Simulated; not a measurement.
# CaO (Lime, Fm-3m): pressure against volume, fitted and tested on a withheld row

System: CaO (Lime, Fm-3m), 1 O and 1 Ca in the cell. From the study “CaO (Lime, Fm-3m): zone-centre modes under pressure”.

Method: DFT PBE, scalar-relativistic, plane waves, PAW; PAW set soft_1. Settings shared by all rows: cutoff 420 eV, 8×8×8 k-mesh. Only the zone centre was solved, so an instability at another wavevector cannot show here.

Each row is one cell with its response, relaxed at fixed volume as far as symmetry leaves anything free; energies are extrapolated to zero smearing, and E0 is that at rest; shape and atoms are relaxed in each cell where symmetry leaves them free.

Results; the value marked ? is withheld:

```csv
volume (Å³/atom),pressure (GPa)
12.683,13.95
12.965,10.53
13.246,7.45
13.528,4.69
13.81,2.22
13.951,1.08
14.092,-0.01
14.374,-2.00
14.656,-3.80
14.937,?
```

**Question.** Fit the rows given and predict the pressure at volume = 14.937 Å³/atom.

**Law.** The bulk modulus is B = −dP/d ln V, and it changes with volume, so the pressure is fitted as a parabola in u = ln(V/13.951). In symbols, P = c0 + c1 u + c2 u², with pressure in GPa.

**Fit.** Least squares on 9 rows gives c0 = 1.0587, c1 = -110.612 and c2 = 256.202.

```csv
volume (Å³/atom),u,computed,fit,computed − fit
12.683,-0.095289,13.95,13.925,0.025
12.965,-0.073298,10.53,10.543,-0.013
13.246,-0.051856,7.45,7.483,-0.033
13.528,-0.03079,4.69,4.707,-0.017
13.81,-0.010158,2.22,2.209,0.011
13.951,0,1.08,1.059,0.021
14.092,0.010056,-0.01,-0.028,0.018
14.374,0.02987,-2.00,-2.017,0.017
14.656,0.049299,-3.80,-3.772,-0.028
```

At V = 13.951, where u = 0, the slope gives B = −dP/d ln V = 111 GPa. The fit crosses zero pressure at u = 0.00979, V = 14.09 Å³/atom.

**Prediction.** At volume = 14.937 Å³/atom, u = 0.06829, so the law predicts -5.300 GPa. The computed value is -5.41 GPa, 0.110 below the prediction (2.1 % of it). The row lies beyond the fitted rows, so this is an extrapolation. The miss is 5.1 times the rms residual of the fit, 0.022.

Measured cost of this study's runs, whether or not they are used above (PBE, CaO, 2 atoms, k-mesh 8×8×8, cutoff 420 eV), all on 4 threads of Arm Neoverse V1, shared host:

| run | runs | wall time |
| --- | --- | --- |
| cell relaxation | 2 | 0.94 to 1.3 s each |
| DFPT phonons and Raman tensors | 1 | 28 s |
| SCF | 9 | 0.35 to 0.99 s each |
| DFPT phonons | 9 | 2.6 to 8 s each |

[Logs are printed without paths, hosts, clocks, repeated set-up lines and the standing remarks that a program may print on its own settings, such as how far it seeks lower states.]

[Hosts, paths, dates, database ids (printed as entryN), source tags and the programs' standing remarks are cut or masked in the printed files.]
